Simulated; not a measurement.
# Collinear magnetic orders of FeSb2, part 2 of 2

Wanted: the moments of FeSb2 and the energy of each order that was tried.

Plane-wave spin-polarised DFT; first run at r²SCAN; each input names its own settings.

So far, largest site moment (μB): step 2 (start 1: ferro ++) 1.36.

In doubt: couplings from runs with rigid moments are approximate, which bears on exchange couplings and what follows from them.

### 3. Order 2, typed as antiferro q=(0,0,1/2) +−+− (continued)

Level of this step: r²SCAN; plane-wave spin-polarised DFT, collinear, default PAW files, self-consistent single point.

Site moment by atom:

```tsv
atom	site moment (μB)
Fe1	1.52
Fe2	-1.52
Fe3	1.52
Fe4	-1.52
Sb5	-0.03
Sb6	0.03
Sb7	-0.03
Sb8	0.03
Sb9	-0.03
Sb10	0.03
Sb11	-0.03
Sb12	0.03
```

The run ends antiferromagnetic, with moments up to 1.52 μB, 17.5 meV an atom below the first run in free energy.

### 4. Run 3 (antiferro +−)

The density is converged from the given moments; the state reached depends on that start.

input.yaml

```yaml
crystal:
  lattice:
    - [5.823, 0.0, 0.0]
    - [0.0, 6.523, 0.0]
    - [0.0, 0.0, 3.194]
  atoms:
    - { symbol: Fe, position: [0.0, 0.0, 0.0], spin: 2.8 }
    - { symbol: Fe, position: [0.5, 0.5, 0.5], spin: -2.8 }
    - { symbol: Sb, position: [0.1882, 0.6437, 0.0] }
    - { symbol: Sb, position: [0.8118, 0.3563, 0.0] }
    - { symbol: Sb, position: [0.6882, 0.8563, 0.5] }
    - { symbol: Sb, position: [0.3118, 0.1437, 0.5] }
magnetization:
  spin_polarized: true
kpoints:
  mp_grid: { grid: [6, 6, 10] }
hamiltonian:
  xc: r2scan
scf:
  occupations: { method: fermi_dirac, width: 0.1 }
  lower_state_search: "off"
checkpoint:
  write: ground.run
  compress: false
  write_wavefunctions: false
  write_every: 100000
```

Started as:

```
dft run input.yaml --threads 4 --pin off --max-ram 8192MiB --backend cpu --events-out ev --progress --plain --runs-dir out
```

Numbers of over 12 decimals in the logs are rounded to 6 here.

The log of the run:

```text
[...]
Crystal: 6 atoms, lattice volume = 121.319 Å³
Basis set: ecut = 500 eV, 3049 PW (Γ), exchange–correlation on 180×192×96 points (64 copies of the dense FFT grid, shifted against one another)
Bands: 59, of which v1, the nominal top of the filled ones, is band 46 counted from 1 (45 counted from 0)
Symmetry: 4 space group operations
[...]
k-points: 120 of 360
[...]
Per-site moments (μB) at R_I (Å): [(1.884382, 1.059942), (-1.884349, 1.059942), (0.015849, 1.059942), (0.015849, 1.059942), (-0.015850, 1.059942), (-0.015850, 1.059942)]
Free energy (F): -34967.812396 eV
[...]
Internal energy: -34967.735210 eV  (E = F + TS)
E sigma→0 (E₀):  -34967.773803 eV
Entropy (-TS):   -0.077186 eV (-12.864 meV/atom)
Fermi energy:    13.809358 eV
[...]
[key lines of the parts left out:]
SCF converged after 19 iterations
Magnetization: 0.0000 μB (46.0000 up, 46.0000 down)
```

Run time: 32 s. Hardware: 4 threads of AMD EPYC 9R45, shared host; peak memory 1.8 GiB.

Site moment by atom:

```tsv
atom	site moment (μB)
Fe1	1.88
Fe2	-1.88
Sb3	0.02
Sb4	0.02
Sb5	-0.02
Sb6	-0.02
```

The run ends antiferromagnetic, with moments up to 1.88 μB, 24.8 meV an atom below the first run in free energy.

### 5. Start 4: antiferro q=(1/2,0,0) +−+−

The cell is doubled to 12 atoms to hold this order.

input.yaml, the sections that differ from step 4:

```yaml
crystal:
  lattice:
    - [11.646, 0.0, 0.0]
    - [0.0, 6.523, 0.0]
    - [0.0, 0.0, 3.194]
  atoms:
    - { symbol: Fe, position: [0.0, 0.0, 0.0], spin: 2.8 }
    - { symbol: Fe, position: [0.5, 0.0, 0.0], spin: -2.8 }
    - { symbol: Fe, position: [0.25, 0.5, 0.5], spin: 2.8 }
    - { symbol: Fe, position: [0.75, 0.5, 0.5], spin: -2.8 }
    - { symbol: Sb, position: [0.0941, 0.6437, 0.0] }
    - { symbol: Sb, position: [0.5941, 0.6437, 0.0] }
    - { symbol: Sb, position: [0.4059, 0.3563, 0.0] }
    - { symbol: Sb, position: [0.9059, 0.3563, 0.0] }
    - { symbol: Sb, position: [0.3441, 0.8563, 0.5] }
    - { symbol: Sb, position: [0.8441, 0.8563, 0.5] }
    - { symbol: Sb, position: [0.1559, 0.1437, 0.5] }
    - { symbol: Sb, position: [0.6559, 0.1437, 0.5] }
kpoints:
  mp_grid: { grid: [3, 6, 10] }
# magnetization, hamiltonian, scf, checkpoint: as in step 4
```

The log of the run:

```text
[...]
Crystal: 12 atoms, lattice volume = 242.638 Å³
Basis set: ecut = 500 eV, 6135 PW (Γ), exchange–correlation on 360×192×96 points (64 copies of the dense FFT grid, shifted against one another)
Bands: 118, of which v1, the nominal top of the filled ones, is band 92 counted from 1 (91 counted from 0)
Symmetry: 4 space group operations
[...]
Free energy (F): -69935.415729 eV
[...]
Internal energy: -69935.235805 eV  (E = F + TS)
E sigma→0 (E₀):  -69935.325767 eV
Entropy (-TS):   -0.179924 eV (-14.994 meV/atom)
Fermi energy:    13.786571 eV
[...]
[key lines of the parts left out:]
SCF converged after 28 iterations
Magnetization: 0.0000 μB (92.0000 up, 92.0000 down)
```

Wall time 61 s (4 threads); peak memory 2.7 GiB; 4 min of CPU time.

The run ends antiferromagnetic, with moments up to 1.74 μB, 7.33 meV an atom below the first run in free energy.

### 6. Ranking

Lowest of the starts tried; no proof of the ground state. Ranking, by row:

```tsv
typed order	final state	order kept	energy over the lowest (meV an atom)	energy (meV a magnetic atom)	largest moment (μB)	net moment (μB a cell)	atoms
antiferro +-	antiferromagnetic	yes	0	0	1.884	0	6
antiferro q=(0,0,1/2) +-+-	antiferromagnetic	yes	7.269	21.81	1.522	0	12
antiferro q=(1/2,0,0) +-+-	antiferromagnetic	yes	17.42	52.27	1.738	0	12
ferro ++	ferromagnetic	yes	24.75	74.26	1.36	2.081	6
```

### 7. Check by the couplings

Couplings from a run on the lowest state (rigid moments), the nearest shells, then any above a tenth of the largest J:

```tsv
pair	distance (Å)	mean J (meV)	range within the shell (meV)
Fe–Fe	3.19	19.4	0
Fe–Fe	4.65	-5.02	0
Fe–Fe	5.82	-0.430	0
Fe–Fe	6.39	-3.59	0
Fe–Fe	6.49	-1.48	0
Fe–Fe	6.52	-1.86	0
Fe–Fe	6.64	-0.258	0
Fe–Fe	7.26	-0.285	0
```

With E = −Σ J e·e over ordered pairs, summed pair by pair out to 11.59 Å, the orders cost (meV a magnetic atom):

```tsv
typed order	self-consistent	from the couplings
antiferro +-	0.0	0.0
antiferro q=(0,0,1/2) +-+-	21.8	129.8
antiferro q=(1/2,0,0) +-+-	52.3	51.0
ferro ++	74.3	109.1
```

### 8. Outcome

| Quantity | Value |
| --- | --- |
| lowest state found | antiferromagnetic (typed antiferro +−) |
| largest site moment in that state | 1.88 μB |
| net moment a cell in that state | 0 μB |
| next state | antiferromagnetic, 21.8 meV a magnetic atom higher |

What this shows: Of the runs that finished, the antiferromagnetic state from the start «antiferro +−» lies lowest, with moments up to 1.88 μB, 22 meV a magnetic atom below the next, another antiferromagnetic state. The couplings rank the orders otherwise than the self-consistent runs; why was not tested.

**Limits.** Only free energies at a smearing of 0.1 eV are compared; with states at the Fermi level the differences shift at zero width. Only 4 distinct collinear end states were compared; further patterns, canted and longer-period orders are not in the ranking. The cell is a database entry; whether it is the phase that this substance takes at low temperature was not checked, so the results belong to this structure alone. The program's own search for lower states was off in the run that this rests on.

[Logs and program files are shortened in this print: banners, set-up blocks, solver, clock and traceback lines can be left out without a mark of their own.]

[Logs are printed without paths, hosts, clocks, repeated set-up lines and the standing remarks that a program may print on its own settings, such as how far it seeks lower states.]

[Hosts, paths, dates, database ids (printed as entryN), source tags and the programs' standing remarks are cut or masked in the printed files.]

[Where a cell is said to come from a database of computed structures, the database is the Materials Project.]
